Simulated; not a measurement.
# The substitutional impurity Zr_Al in AlN (F-43m) at charge 0, part 2 of 2

How does the lattice of AlN (F-43m) respond to Zr_Al at charge 0, and which states lie at the filling edge? The model is a cell of 54 host atoms with 1 Al taken out and 1 Zr put in.

Plane-wave PAW DFT, r2SCAN; relaxation and single points of a defect supercell.

So far: Set-up; Geometry, r2SCAN.

## Step 3: Single point on the relaxed structure

Level of this step: plane-wave PAW DFT, r2SCAN; single point of a neutral defect supercell on the structure relaxed with r2SCAN; PAW set soft_1.

The relaxed structure is kept and the sampling changed to a 2×2×2 shifted mesh. This run also reports how far each state near the gap is spread, and the spin density at the nuclei.

The sampling is now a 2×2×2 shifted mesh.

Input file q0_M1.point/input.yaml:

```yaml
crystal:
  checkpoint: "../q0_M1.relax.run"
  host: checkpoint
basis:
  ecutwfc: 500
  xc_grid: 2
hamiltonian:
  xc: r2scan
  pseudopotentials: { kind: paw, paw: { folder: soft_1 } }
kpoints:
  mp_grid: { grid: [2, 2, 2], shift: [0.5, 0.5, 0.5] }
magnetization:
  spin_polarized: true
  initial_magnetization: 1
  spin_locking: { lock_magnetization: hard }
scf:
  occupations: { method: fermi_dirac, width: 0.01 }
  max_iter: 80
output:
  forces: true
  eigenvalues: true
  charged_corrections:
    epsilon: 4.64
    static_epsilon: 8.51
    defect_position: [0.333333, 0.666667, 0.666667]
  eigenstates: { localisation: true }
  populations: true
  efg: {}
  band_densities: [{ bands: [v1, v1] }, { bands: [c1, c1] }]
  write_density: true
  write_potential: true
  volumetric_format: npy
checkpoint:
  read: "../q0_M1.relax.run"
  write: "../q0_M1.point.run"
  compress: false
  write_wavefunctions: false
  write_every: 100000
```

The run is started by

```sh
dft run input.yaml --threads 4 --pin off --max-ram 7536MiB --backend cpu --events-out ev --progress --plain --runs-dir out
```

Numbers of over 12 decimals in the logs are rounded to 6 here.

Log:

```text
[...]
crystal.checkpoint: the structure is that of <dir>, a `relax` run, at its step 9: its result, under r2scan at a charge of 0 e; 54 atoms read, 0 with a starting moment; crystal.structure_sha256 for this input is
Zr: output.efg is read without spin–orbit coupling, which moves field gradients at and beside such atoms by some per cent and up to a factor of two; PAW files take it under magnetization.noncollinear and magnetization.spin_orbit
[...]
Crystal: 54 atoms, lattice volume = 563.102 Å³
Basis set: ecut = 500 eV, 14331 PW (Γ), exchange–correlation on 144×144×144 points (8 copies of the dense FFT grid, shifted against one another)
Bands: 167, of which v1, the nominal top of the filled ones, is band 113 counted from 1 (112 counted from 0)
Symmetry: 1 space group operations
[...]
k-points: 4 of 8 (time reversal used)
[...]
Stability of the state it starts from, as read at its close in the collinear treatment: not read, because the mixer in use, unlike msr1, does not test its closes by its own steps (another_mixer); its run was given moments
Starting moments: Σ|m| = 1 μB on 54 of 54 sites; this step starts from the density that it was given
[...]
SCF iter  11: F=-28719.723660 eV  HF=-28719.723660 eV  |F-HF|=7.31e-10  |Δ(HF+E_count)|=   3.85e-9  Δρ=6.64e-7 (↑6.56e-7 ↓6.64e-7)  dr2=6.70e-9  dr2_τ=8.57e-11  dr2_m=1.89e-10  M=1.000 μB ∫|m|=1.067 μB  ethr=1.41e-11  ⟨swp⟩=6.4  Hψ=5552  notcnv=0
SCF 1 converged in 11 iterations: F = -28719.723660 eV  dr2 = 6.70e-9
[...]
this state was not tested for a lower state beside it, because the mixer in use, unlike msr1, does not test its closes by its own steps (another_mixer; see scf.mixing.algorithm and scf.lower_state_search)
SCF converged after 11 iterations
Magnetization: 1.0000 μB (113.0000 up, 112.0000 down)
Absolute magnetization: 1.0694 μB (∫|ρ↑−ρ↓|, with the PAW one-centre terms)
[...]
Per-site moments (μB) at R_I (Å): [(0.00130871, 0.770130), (0.0014243, 0.777232), (0.00126884, 0.772182), [... 51 left out ...]
Free energy (F): -28719.723660 eV
[...]
Internal energy: -28719.723660 eV  (E = F + TS)
E sigma→0 (E₀):  -28719.723660 eV
Fermi energy:    10.943327 (↑ 11.062938, ↓ 9.124239) eV
[...]
--- Forces (eV/Å), atoms counted from 1 ---
  atom   1  Al     0.06241785     0.08297095    -0.01678895
  atom   2  N     -0.04858264    -0.03840842    -0.03124978
  [... 2 atoms left out ...]
  atom   5  Al     0.21227517    -0.14590381    -0.15289327
  [... 12 atoms left out ...]
  atom  18  N     -0.09143183    -0.12806341     0.06997604
  [... 2 atoms left out ...]
  atom  21  Al    -0.14841569    -0.13599926     0.20744138
  [... 1 atom left out ...]
  atom  23  Al     0.15704625     0.17870692     0.15991884
  [... 6 atoms left out ...]
  atom  30  N      0.07714712    -0.09548214     0.09668407
  atom  31  Al     0.04507538     0.03856204    -0.01457958
  [... 2 atoms left out ...]
  atom  34  N      0.06453726    -0.12028069    -0.09923882
  atom  35  Zr    -0.18587548     0.29268547    -0.21354791
  atom  36  N      0.04304599    -0.09584849     0.04474706
  [... 16 atoms left out ...]
  atom  53  Al    -0.01118111     0.03434797     0.04303803
  [... 1 atom left out ...]
  max |Σ_I F_I| component: 3.51e-3 eV/Å
--- PAW observables at the nuclei: V_zz in 10²¹ V/m², potentials from the cell's mean, atoms counted from 1 ---
  [... 8 lines on atoms farther from the defect left out ...]
  atom   5  Al V_zz =    +0.631689   η = 0.3385   by run symmetry: allowed
            electrostatic potential = -1231.286309 V   contact ρ = 10107.817339 e/Å³   contact ρ_s (e/Å³): all electrons -0.002930, valence -0.005456
  [... 24 lines on atoms farther from the defect left out ...]
  atom  18  N  V_zz =    -2.135292   η = 0.1127   by run symmetry: allowed
[...]
atom  21  Al V_zz =    +0.638873   η = 0.3787   by run symmetry: allowed
[...]
atom  23  Al V_zz =    +0.692782   η = 0.1323   by run symmetry: allowed
[...]
atom  30  N  V_zz =    -2.142982   η = 0.0174   by run symmetry: allowed
[...]
atom  31  Al V_zz =    -0.779599   η = 0.5336   by run symmetry: allowed
[...]
atom  34  N  V_zz =    -2.168785   η = 0.1072   by run symmetry: allowed
[...]
atom  35  Zr V_zz =    -6.416473   η = 0.1944   by run symmetry: allowed
[...]
atom  36  N  V_zz =    -2.110304   η = 0.0875   by run symmetry: allowed
[...]
atom  53  Al V_zz =    -0.783996   η = 0.5412   by run symmetry: allowed
[...]
--- Band table (eV; the first three rows and the last of 8) ---
[...]
[... further k-points left out ...]
--- Löwdin populations: 54 sites ---
  site symbol       q [e]    m [muB]
     0     Al      1.8897     0.0106
     1      N      6.0486     0.0021
  [... 2 atoms left out ...]
     4     Al      1.9526     0.0861
  [... 12 atoms left out ...]
    17      N      5.9421     0.0111
  [... 2 atoms left out ...]
    20     Al      1.9525     0.0858
  [... 1 atom left out ...]
    22     Al      1.9546     0.0887
  [... 6 atoms left out ...]
    29      N      5.9908     0.0494
    30     Al      1.9013     0.0092
  [... 2 atoms left out ...]
    33      N      5.9420     0.0107
    34     Zr     10.7955     0.2421
    35      N      5.9412     0.0104
  [... 16 atoms left out ...]
    52     Al      1.9014     0.0092
  [... 1 atom left out ...]
  spilling = 0.008014 (of n_electrons = 225.000000)
--- Band densities, each state counted as filled ---
  window                                       electrons  max residual (eV)  cut levels
  bands: [v1, v1]                    1.000000 + 1.000000             1.5e-4           0
  bands: [c1, c1]                    1.000000 + 1.000000             1.8e-4           0
```

The job ended after 1.8 min (4 threads of Arm Neoverse V2, shared host; peak memory 3 GiB).

Under r2SCAN at a 2×2×2 shifted mesh the largest force component on this structure is 0.29 eV/Å, so it isn't at rest in these settings.

From eigenstates.tsv, first k-point; energies on the run's zero. The participation number counts the atoms that a state is spread over, of 54; bands count from 0.

```tsv
spin	band	energy (eV)	occupation	participation	largest share on	share
down	106	6.704	1.00	27.3	N36	0.09
down	107	6.739	1.00	24.6	N12	0.07
down	108	6.816	1.00	23.2	N24	0.12
down	109	6.856	1.00	23.6	N34	0.08
down	110	6.973	1.00	30.3	N44	0.06
down	111	7.007	1.00	27.1	N24	0.07
down	112	11.757	0.00	14.6	Zr35	0.23
down	113	11.790	0.00	10.3	Zr35	0.29
down	114	11.970	0.00	18.6	Zr35	0.20
down	115	12.278	0.00	12.6	Zr35	0.25
down	116	12.357	0.00	24.7	Zr35	0.16
up	107	6.729	1.00	24.4	N12	0.07
up	108	6.790	1.00	25.6	N24	0.11
up	109	6.844	1.00	24.1	N34	0.08
up	110	6.962	1.00	29.5	N44	0.06
up	111	6.997	1.00	27.3	N24	0.07
up	112	10.674	1.00	12.3	Zr35	0.19
up	113	11.721	0.00	9.7	Zr35	0.30
up	114	11.794	0.00	12.6	Zr35	0.25
up	115	12.034	0.00	8.6	Zr35	0.32
up	116	12.297	0.00	7.0	Zr35	0.36
up	117	12.324	0.00	38.0	Zr35	0.10
```

Under r2SCAN at the first k-point of a 2×2×2 shifted mesh, the highest filled state is spin up, spread over 12 of 54 atoms, and the lowest empty one, 1.05 eV above it, is spin up, spread over 10 of 54 atoms.

Valence electrons by atom (Löwdin), nearest atoms first, with the excess over far atoms of the same element, which can also hold differences between inequivalent host sites (the log counts sites from 0):

```tsv
atom	distance from the centre (Å)	electrons	excess
Zr35	0.08	10.795	-
N30	2.04	5.991	-0.061
N36	2.06	5.941	-0.110
N18	2.06	5.942	-0.109
N34	2.06	5.942	-0.110
Al23	3.06	1.955	0.065
Al5	3.07	1.953	0.063
Al21	3.07	1.953	0.063
```

The largest moments in the atoms' spheres: Zr35 0.08, N30 0.02, N4 0.02, N22 0.02, N6 0.02, N18 0.01 μB.

Isotropic hyperfine couplings from the contact spin densities (Fermi contact term with core polarisation, no dipolar part), the largest:

```tsv
atom	isotope	distance from the centre (Å)	contact spin density (e/Å³)	A (MHz)
Zr35	91Zr	0.08	0.714	-44.1
N4	14N	3.67	0.353	16.9
N22	14N	3.68	0.338	16.2
N6	14N	3.68	0.338	16.2
Al9	27Al	5.34	0.0566	9.8
N30	14N	2.04	0.174	8.3
Al27	27Al	5.35	0.0451	7.8
Al11	27Al	5.34	0.0451	7.8
N24	14N	4.73	0.103	4.9
N20	14N	4.73	0.0978	4.7
```

Spin density in the ac plane at fractional y = 0.667, through the centre, with atoms of Al and Zr within 0.45 Å of it.

Ten even steps from '_' (-0.07 × 1e-2 e/Å³) to '@' (1.88 × 1e-2 e/Å³), each cell a mean:
```
______________________......__________________......
..______......______..::::....______________....::::
--::____........____..----::::..____________....::--
++==..____..::::..____--++==--....____________..::==
++**--____::==++--..__::++++--::..____________..::--
----::____--##@@%%++..__::----::..______________..::
....______==@@@@@@@@**::____....____________________
__________--@@@@@@@@@@**::__________________________
________..::**@@%%%%@@%%==....______________________
________....--**@@@@@@%%==::....____________________
__________....::==****++--::....____________________
____________....................____________________
____________________________________________________
______________________::::..________________________
____________________..--++==::______________________
____________________..--++++--::____________________
______________________::------::..__________________
______________________..::::::::..__________________
________________________..........__________________
____________________________....____________________
____________________________________________________
____________________________________________________
____________________________________________________
____________________________________________________
```
Columns run along a (9.3 Å), rows up along c (9.3 Å). Atoms in or near the plane, at fractional coordinates: Al at (0.99, 0.01), Al at (0.00, 0.33), Al at (0.99, 0.67), Al at (0.33, 0.01), Al at (0.33, 0.33), Zr at (0.33, 0.66), Al at (0.67, 0.00), Al at (0.67, 0.33), Al at (0.67, 0.67).

Electrostatic potential energy in the ac plane at fractional y = 0.667, through the centre, with atoms of Al and Zr within 0.45 Å of it. With pseudopotentials it is smooth inside the atoms' cores, unlike the true potential.

Ten even steps from '_' (-20 eV) to '@' (17 eV), each cell a mean:
```
%%**--**####**==**%%++==**####++==%%%%====####**==++
==----++######**====--==**######++====--==######**==
**++++**########****++**####%%%%##**++++**####%%####
##****##############****##############**############
##++==**##**++==++****====####****####++==**##******
++**++++**++..____--**++==****==--==++++--++**==--==
++==**####==________..++**##++--****==++******====##
@@++==####++__________--**##**--##@@%%==++####==++@@
%%**--**##**--__________++####++==##%%====####**==**
====--**####**--________==######++====--==**####**==
++++++**######**++--::--++########**++++**########**
####**############******##############****##########
##**==++####****####**++**####****####++==**##******
++**++==****==--==++**====****==--==**++==++**++----
++==********--==++==++++++**++--++++==++******====**
@@++==**####==**@@%%==++####**--##@@##==**####++==@@
%%##--++####++==##@@++==**####++==%%%%====####**==++
====--++######++==++====**##%%##++==++====**####**==
++++++**########**++==++####%%%%##**++==++##########
####**##############****##############****##########
##**==++####******##++==**####****####++==**##**++**
==**++--****==----++**====****----==**++--++**==----
++==********--++##++==******++--****==++******==++##
@@++==######==++@@@@==++####**--##@@##==**####++++@@
```
Columns run along a (9.3 Å; values clipped at the 3rd and 97th percentile), rows up along c (9.3 Å). Atoms in or near the plane, at fractional coordinates: Al at (0.99, 0.01), Al at (0.00, 0.33), Al at (0.99, 0.67), Al at (0.33, 0.01), Al at (0.33, 0.33), Zr at (0.33, 0.66), Al at (0.67, 0.00), Al at (0.67, 0.33), Al at (0.67, 0.67).

Valence density in the ac plane at fractional y = 0.667, through the centre, with atoms of Al and Zr within 0.45 Å of it. It is the smooth field of the valence electrons, not physical close to the nuclei.

Ten steps, logarithmic in the rise over the least value, from '0' (0.1 e/Å³) to '9' (4.1 e/Å³), each cell a mean:
```
01233332101233321001233321
33321112233321112333221123
55532112345542112455431123
56653212356654212456643123
56765444456776422457764323
46776578766676532356776423
34565589997566541145665421
02444479999644431013454420
01222358999742221001333321
33321126899742112333221122
45442112466642112445431113
46654212345543212456643113
46775422346665322457764323
45776532346776532356775422
24566542135676531245665421
02444432013555531013454420
01233332001333332001333321
33322112223322222233221122
45442112345432112445431113
46654212356653212456643213
46775422356765322457764323
45776532346776532356776422
24566542135666531145666420
02444432003444431013444420
```
Columns run along a (9.3 Å), rows up along c (9.3 Å). Atoms in or near the plane, at fractional coordinates: Al at (0.99, 0.01), Al at (0.00, 0.33), Al at (0.99, 0.67), Al at (0.33, 0.01), Al at (0.33, 0.33), Zr at (0.33, 0.66), Al at (0.67, 0.00), Al at (0.67, 0.33), Al at (0.67, 0.67).

From the caveats of place-levels on the r2SCAN run of this state at a 2×2×2 shifted mesh, each cut to its opening words:

- charge 0 (1 μB): its alignment with the host at atomic sites is doubtful: the mean over the far sites moves by +0.0991 eV from their farther parts to their nearer, more than [...]
- charge 0 (1 μB): flagged: stability check not made

## Step 4: Results

- charge: 0
- total moment: 1.00 μB, locked in the input
- energy gained in the first finished relaxation of this state as set up: 3.82 eV, from the randomly displaced start
- largest displacement from the ideal sites: 0.18 Å
- neighbours of Zr35: N 2.04, N 2.04, N 2.04, N 2.12, Al 3.00, Al 3.00, Al 3.00 Å
- move of Zr35 off its site: 0.08 Å
- highest filled state at the first k-point: spin up, spread over 12 of 54 atoms
- lowest empty state at the first k-point: 1.05 eV above it, spin up, spread over 10 of 54 atoms

What this shows: At charge 0 the cell relaxes by 3.82 eV from its start (a figure that depends in part on that start) in its first finished relaxation; after the last one (r2SCAN) atoms stand up to 0.18 Å from the ideal sites; at the first k-point the highest filled state is spread over 12 of 54 atoms and the lowest empty one lies 1.05 eV above it. place-levels (r2SCAN) holds charge 0 at 1 μB, and puts (+1/0) at 3.81 eV and (0/−1) at 4.34 eV (with band filling) above the valence top, with a gap of 3.92 eV. The energy fell by 3.821 eV from the randomly displaced start; against the sites as typed, N34 ends farthest off, by 0.18 Å, once the mean shift is taken out. What this leaves open: r2SCAN makes the gap too small and tends to spread out bound carriers; force components of up to 0.29 eV/Å remain in a run at the final settings.

[Logs are printed without paths, hosts, clocks, repeated set-up lines and the standing remarks that a program may print on its own settings, such as how far it seeks lower states.]

[Hosts, paths, dates, database ids (printed as entryN), source tags and the programs' standing remarks are cut or masked in the printed files.]

[A defect's name tells the site on which it was built; relaxed atoms can leave that site.]

[For some hosts the program warned that the k-mesh of the response run may be too coarse for force constants and the static dielectric constant; such warnings are not shown here.]
